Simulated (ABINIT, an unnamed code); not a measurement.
## A GW run on NaHO (P2_1/m) in ABINIT, with inputs changed

Aim: change inputs of a GW run on NaHO (P2_1/m) and see what moves.

Main program and level: ABINIT 10.8.3; LDA and many-body steps on it, plane waves.

## Step 1: The structure

It takes space group P2_1/m (No. 11, monoclinic). Conventional cell: a = 3.378 Å, b = 3.372 Å, c = 5.607 Å, α = 90.00°, β = 106.10°, γ = 90.00°. Na has 5 O at 2.27 to 2.42 Å nearest. Nearest to H lie 1 O at 0.97 Å. Nearest to O lie 1 H at 0.97 Å and 5 Na at 2.27 to 2.42 Å. Farther neighbours and most contacts between anions are not listed.

Coordinates:

```cif
data_structure
_symmetry_space_group_name_H-M 'P2_1/m'
_symmetry_Int_Tables_number 11
_cell_length_a 3.3779
_cell_length_b 3.3721
_cell_length_c 5.6069
_cell_angle_alpha 90.000
_cell_angle_beta 106.103
_cell_angle_gamma 90.000
_cell_volume 61.36
loop_
_atom_site_label
_atom_site_type_symbol
_atom_site_symmetry_multiplicity
_atom_site_Wyckoff_symbol
_atom_site_fract_x
_atom_site_fract_y
_atom_site_fract_z
_atom_site_occupancy
Na1 Na 2 e 0.66703 0.25000 0.81837 1
H1 H 2 e 0.95947 0.25000 0.41906 1
O1 O 2 e 0.14623 0.75000 0.75947 1
```

The cell and positions are those that the Materials Project relaxed with its own functionals (PBE, PBE+U or r2SCAN), kept fixed.

## Step 2: Screening, 4×4×2 mesh, 90 bands, screening to 141.5 eV

This step: ABINIT 10.8.3; RPA screening on LDA, plane waves, norm-conserving pseudopotentials.

The RPA dielectric matrix is built and inverted for each q.

File run.abi:

```
acell 3*1.0 Angstrom
rprim 
  3.377892849400 0.000000000000 0.000000000000
  0.000000000000 3.372063600000 0.000000000000
  -1.555168605400 0.000000000000 5.386956247000
ntypat 3
znucl 11 1 8
natom 6
typat 1 1 2 2 3 3
xred 
  0.667027160000 0.250000000000 0.818371550000
  0.332972840000 0.750000000000 0.181628450000
  0.959471820000 0.250000000000 0.419055050000
  0.040528180000 0.750000000000 0.580944950000
  0.146226840000 0.750000000000 0.759474810000
  0.853773160000 0.250000000000 0.240525190000
pp_dirpath "pseudos"
pseudos "Na.upf, H.upf, O.upf"
ecut 38
ngkpt 4 4 2
nshiftk 1
shiftk 0 0 0
kptopt 1
chksymbreak 0
istwfk *1
occopt 1
irdwfk 1
optdriver 3
nband 90
ecuteps 5.2
inclvkb 2
awtr 1
symchi 1
indata_prefix "in"
outdata_prefix "out"
tmpdata_prefix "tmp"
```

Run with:

```bash
$ OMP_NUM_THREADS=1 mpirun -n 4 abinit run.abi > log
```

Log:

```text
.Version 10.8.3 of ABINIT. v10.8.2 released Aug 2026.

 Symmetries : space group P2_1/m (# 11); Bravais mP (primitive monocl.)
[... echo of the input left out ...]
== DATASET  1 ==================================================================
-   mpi_nproc: 4, omp_nthreads: 1 (-1 if OMP is not activated)

--- !DatasetInfo
iteration_state: {dtset: 1, }
dimensions: {natom: 6, nkpt: 18, mband: 90, nsppol: 1, nspinor: 1, nspden: 1, mpw: 4656, }
cutoff_energies: {ecut:  38.0, pawecutdg:  -1.0, }
electrons: {nelect:   3.20000000E+01, charge:   0.00000000E+00, occopt:   1.00000000E+00, tsmear:   1.00000000E-02, }

 SCREENING: Calculation of the susceptibility and dielectric matrices

 Based on a program developped by R.W. Godby, V. Olevano, G. Onida, and L. Reining.
 Incorporated in ABINIT by V. Olevano, G.-M. Rignanese, and M. Torrent.
.Using double precision arithmetic ; gwpc =  8

[... cell and pseudopotentials left out ...]
--------------------------------------------------------------------------------

 ==== K-mesh for the wavefunctions ====
 Number of points in the irreducible wedge :    18
[... list of points left out ...]
 Together with  4 symmetry operations and time-reversal symmetry
 yields    32 points in the full Brillouin Zone.

 ==== Q-mesh for the screening function ====
 Number of points in the irreducible wedge :    18
[... list of points left out ...]
 Together with  4 symmetry operations and time-reversal symmetry
 yields    32 points in the full Brillouin Zone.

 setmesh: FFT mesh size selected  =    27x   30x   45
          total number of points  =        36450

 vcoul_init : cutoff-mode = AUXILIARY_FUNCTION
 q-points for optical limit:   1
     1)      0.000010    0.000020    0.000030

- screening: taking advantage of time-reversal symmetry
- Maximum band index for partially occupied states nbvw = 16
- Remaining bands to be divided among processors   nbcw = 74
- Number of bands treated by each node ~18

 Number of electrons calculated from density =   32.0000; Expected =   32.0000
 average of density, n =  0.077280
 r_s =    1.4564
 omega_plasma =   26.8157 [eV]

 calculating chi0 at frequencies [eV] :
  1    0.000000E+00    0.000000E+00
  2    0.000000E+00    2.681574E+01

--------------------------------------------------------------------------------
  q-point number  1        q = ( 0.000000, 0.000000, 0.000000) [r.l.u.]
--------------------------------------------------------------------------------
[... chi0 elements left out ...]
 For q-point:  0.000010 0.000020 0.000030
  dielectric constant =   2.3920
  dielectric constant without local fields =   2.6353

  Average fulfillment of the sum rule on Im[epsilon] for q-point    1 :     47.26  [%]
[... wings left out ...]
  q-point number  2        q = ( 0.250000, 0.000000, 0.000000) [r.l.u.]
--------------------------------------------------------------------------------
[... chi0 elements left out ...]
  Average fulfillment of the sum rule on Im[epsilon] for q-point    2 :     55.56  [%]

 [... 16 further q-points ...]
```

The job ended after 1.8 min (4 MPI ranks of Arm Neoverse V1, shared host; peak memory 1.9 GiB; 7.1 min of CPU time).

Numbers from this step:

| Quantity | Value |
| --- | --- |
| ε∞ with local fields, on this mesh, along the program's q direction | 2.392 |
| the same without local fields | 2.635 |
| plasma frequency | 26.82 eV |
| plane waves in the screening matrix | 239 |

Local fields lower ε∞ by 9 %. On a Γ-centred mesh this coarse the value itself is usually too large, while a short band sum pulls it down.

## Step 3: Base

The self-energy is evaluated for the states that the input lists, and the levels follow from it, in one-shot runs by the linearised quasiparticle equation.

This step: G0W0 on LDA, plane waves, norm-conserving pseudopotentials.

Changes to run.abi since step 2:

```diff
@@ -27,8 +27,15 @@
 irdwfk 1
-optdriver 3
+optdriver 4
 nband 90
+gwcalctyp 0
+ecutsigx 38
+symsigma 1
+nkptgw 1
+kptgw 
+  0.0000000000 0.0000000000 0.0000000000
+bdgw 
+  15 18
 ecuteps 5.2
-inclvkb 2
-awtr 1
-symchi 1
+irdscr 1
+ppmodel 1
 indata_prefix "in"
```

Log:

```text
.Version 10.8.3 of ABINIT. v10.8.2 released Aug 2026.

 Symmetries : space group P2_1/m (# 11); Bravais mP (primitive monocl.)
[... echo of the input left out ...]
== DATASET  1 ==================================================================
-   mpi_nproc: 4, omp_nthreads: 1 (-1 if OMP is not activated)

--- !DatasetInfo
iteration_state: {dtset: 1, }
dimensions: {natom: 6, nkpt: 18, mband: 90, nsppol: 1, nspinor: 1, nspden: 1, mpw: 4656, }
cutoff_energies: {ecut:  38.0, pawecutdg:  -1.0, }
electrons: {nelect:   3.20000000E+01, charge:   0.00000000E+00, occopt:   1.00000000E+00, tsmear:   1.00000000E-02, }

 SIGMA: Calculation of the GW corrections

 Based on a program developped by R.W. Godby, V. Olevano, G. Onida, and L. Reining.
 Incorporated in ABINIT by V. Olevano, G.-M. Rignanese, and M. Torrent.
.Using double precision arithmetic ; gwpc =  8

[... cell and pseudopotentials left out ...]
--------------------------------------------------------------------------------

 ==== K-mesh for the wavefunctions ====
 Number of points in the irreducible wedge :    18
[... list of points left out ...]
 Together with  4 symmetry operations and time-reversal symmetry
 yields    32 points in the full Brillouin Zone.

 ==== Q-mesh for screening function ====
 Number of points in the irreducible wedge :    18
[... list of points left out ...]
 Together with  4 symmetry operations and time-reversal symmetry
 yields    32 points in the full Brillouin Zone.

 vcoul_init : cutoff-mode = AUXILIARY_FUNCTION
 q-points for optical limit:   1
     1)      0.000010    0.000020    0.000030
 setmesh: FFT mesh size selected  =    36x   36x   60
          total number of points  =        77760

 Number of electrons calculated from density =   32.0000; Expected =   32.0000
 average of density, n =  0.077280
 r_s =    1.4564
 omega_plasma =   26.8157 [eV]

 === KS Band Gaps ===
  >>>> For spin  1
   Minimum direct gap =   2.9329 [eV], located at k-point      :   0.0000  0.0000  0.0000
   Fundamental gap    =   2.9329 [eV], Top of valence bands at :   0.0000  0.0000  0.0000
                                       Bottom of conduction at :   0.0000  0.0000  0.0000
 SIGMA fundamental parameters:
 PLASMON POLE MODEL  1
 number of plane-waves for SigmaX                 4635
 number of plane-waves for SigmaC and W            239
 number of plane-waves for wavefunctions          4635
 number of bands                                    90
 number of independent spin polarizations            1
 number of spinorial components                      1
 number of k-points in IBZ                          18
 number of q-points in IBZ                          18
 number of symmetry operations                       4
 number of k-points in BZ                           32
 number of q-points in BZ                           32
 number of frequencies for dSigma/dE                 9
 frequency step for dSigma/dE [eV]                0.25
 number of omega for Sigma on real axis              0
 max omega for Sigma on real axis  [eV]           0.00
 zcut for avoiding poles [eV]                     0.10

 EPSILON^-1 parameters (SCR file):
 dimension of the eps^-1 matrix on file            239
 dimension of the eps^-1 matrix used               239
 number of plane-waves for wavefunctions          4635
 number of bands                                    90
 number of q-points in IBZ                          18
 number of frequencies                               2
 number of real frequencies                          1
 number of imag frequencies                          1

 matrix elements of self-energy operator (all in [eV])

 Perturbative Calculation

--- !SelfEnergy_ee
iteration_state: {dtset: 1, }
kpoint     : [   0.000,    0.000,    0.000, ]
spin       : 1
KS_gap     :    2.933
QP_gap     :    5.826
Delta_QP_KS:    2.893
data: !SigmaeeData |
     Band     E0 <VxcDFT>   SigX SigC(E0)      Z dSigC/dE  Sig(E)    E-E0       E
       15  -0.566 -18.933 -24.972   4.254   0.792  -0.263 -20.346  -1.413  -1.980
       16  -0.356 -19.230 -25.098   4.199   0.791  -0.264 -20.550  -1.320  -1.676
       17   2.577 -10.275  -5.723  -2.738   0.867  -0.153  -8.702   1.573   4.150
       18   8.167  -9.751  -4.415  -3.137   0.865  -0.156  -7.849   1.902  10.069

== END DATASET(S) ==============================================================
================================================================================

 -outvars: echo values of variables after computation  --------
           etotal      0.0000000000E+00
            nband          90
             nkpt          18
          spgroup          11
 [... the other variables as echoed above ...]

 Calculation completed.
```

It took 8.2 s on 4 MPI ranks; peak memory 1.2 GiB; 33 s of CPU time.

Numbers from this step:

```yaml
g0w0_gap_on_the_points_computed: 5.826 eV
starting_gap_on_the_mesh: 2.933 eV
k_of_the_valence_top: 0, 0, 0
k_of_the_conduction_bottom: 0, 0, 0
z_at_the_valence_top: 0.791
z_at_the_conduction_bottom: 0.867
least_direct_g0w0_gap_on_the_computed_points: 5.826 eV
```

The gap on the mesh goes from 2.93 eV to 5.83 eV, a correction of +2.89 eV.

## Step 4: A keyword of another program

Changes to run.abi since step 3:

```diff
@@ -40,2 +40,3 @@
 ppmodel 1
+ecut_chi 100
 indata_prefix "in"
```

Log:

```text
.Version 10.8.3 of ABINIT. v10.8.2 released Aug 2026.

 Symmetries : space group P2_1/m (# 11); Bravais mP (primitive monocl.)
================================================================================
 Values of the parameters that define the memory need of the present run
     intxc =       0    ionmov =       0      iscf =       7    lmnmax =       5
     lnmax =       5     mgfft =      60  mpssoang =       3    mqgrid =    3001
     natom =       6  nloc_mem =       1    nspden =       1   nspinor =       1
    nsppol =       1      nsym =       4    n1xccc =    2501    ntypat =       3
    occopt =       1   xclevel =       1
-    mband =          90        mffmem =           1         mkmem =           5
       mpw =        4656          nfft =       77760          nkpt =          18
================================================================================
  Rough estimation (10% accuracy) of disk space for files :
================================================================================

--------------------------------------------------------------------------------
------------- Echo of variables that govern the present computation ------------
--------------------------------------------------------------------------------
 -outvars: echo values of preprocessed input variables --------
            acell      1.8897261259E+00  1.8897261259E+00  1.8897261259E+00 Bohr

             bdgw          15      18
      chksymbreak           0
             ecut      3.80000000E+01 Hartree
          ecuteps      5.20000000E+00 Hartree
         ecutsigx      3.80000000E+01 Hartree
          ecutwfn      3.80000000E+01 Hartree
-          fftalg         312
           irdscr           1
           irdwfk           1

              ixc       -1012
[...]
nkptgw           1
           npweps         239
          npwsigx        4635
           npwwfn        4635
             nsym           4
           ntypat           3
              occ      2.000000  2.000000  2.000000  2.000000  2.000000  2.000000
                       2.000000  2.000000  2.000000  2.000000  2.000000  2.000000
                       2.000000  2.000000  2.000000  2.000000  0.000000  0.000000
                       0.000000  0.000000  0.000000  0.000000  0.000000  0.000000
[...]
0.000000  0.000000  0.000000  0.000000  0.000000  0.000000
                       0.000000  0.000000  0.000000  0.000000  0.000000  0.000000
        optdriver           4
            rprim      3.3778928494E+00  0.0000000000E+00  0.0000000000E+00
[...]
spgroup          11

             xred      6.6702716000E-01  2.5000000000E-01  8.1837155000E-01
[...]
1.4622684000E-01  7.5000000000E-01  7.5947481000E-01
                       8.5377316000E-01  2.5000000000E-01  2.4052519000E-01
            znucl       11.00000    1.00000    8.00000

================================================================================

 chkinp: Checking input parameters for consistency.

--- !ERROR
message: |
    Found token: `ECUT_CHI` in the input file.
    This name is not one of the registered input variable names (see
    Action: check your input file. Perhaps you mistyped the input variable,
    or specified "img", although this was not permitted for this input variable.

--- !ERROR
message: |
    Found token: `ECUT_CHI` in the input file.
    This name is not one of the registered input variable names (see
    Action: check your input file. Perhaps you mistyped the input variable,
    or specified "img", although this was not permitted for this input variable.

--- from the log ---
Found token: `ECUT_CHI` in the input file.
    This name is not one of the registered input variable names (see
    Action: check your input file. Perhaps you mistyped the input variable,
    or specified "img", although this was not permitted for this input variable.
```

Wall time 0.69 s (4 MPI ranks); peak memory 0.05 GiB.

The run stopped with an error after 0.69 s.

The program's words: Found token: `ECUT_CHI` in the input file. This name is not one of the registered input variable names (see Action: check your input file. Perhaps you mistyped the input variable, or specified "img", although this was not permitted for this input variable.

The fault put into this input: a keyword of another program.

## Step 5: Side by side

Times are wall times on 4 MPI ranks of Arm Neoverse V1, shared host, good to a factor of about two. A run's time includes the screening step that it read.

| run | mesh | bands | screening cutoff (eV) | DFT gap (eV) | gap on the mesh (eV) | direct (eV) | ε∞ used | time |
| --- | --- | --- | --- | --- | --- | --- | --- | --- |
| base | 4×4×2 | 90 | 141.5 | 2.933 | 5.826 | 5.826 | 2.39 | 1.9 min |

## Step 6: Outcome

```json
{"base": "5.826 eV", "known limits": "not at the basis limit; coarse k mesh"}
```

**Reading.** Bands and cutoff are finite, so the gap is not at the basis limit. The miss can reach some tenths of an eV and take either sign; the mesh is an error of its own. In the G0W0 run levels were corrected at 1 k point alone, so a gap called «on the mesh» is the least over those, and an edge elsewhere would be missed. The 4×4×2 mesh is coarse for this cell, which bears on the long-range parts of exchange and screening.

[Paths, hosts, dates, memory and timing lines, banners, echoed tables and standing remarks are left out of the program output.]

[Logs are printed without paths, hosts, clocks, repeated set-up lines and the standing remarks that a program may print on its own settings, such as how far it seeks lower states.]

[Runs of the session that timed out or met a known fault of the program may be left out.]

[Hosts, paths, dates, database ids (printed as entryN), source tags and the programs' standing remarks are cut or masked in the printed files.]

[G0W0 gaps are taken among the corrected bands and points alone; a level outside them can change the order at an edge.]

[Where the unnamed code stands beside ABINIT at settings called matched, ABINIT's density can come from a denser mesh and the files from another edition; pairs whose starting gaps differed by over 0.03 eV were left out, so agreement reads better than it is.]
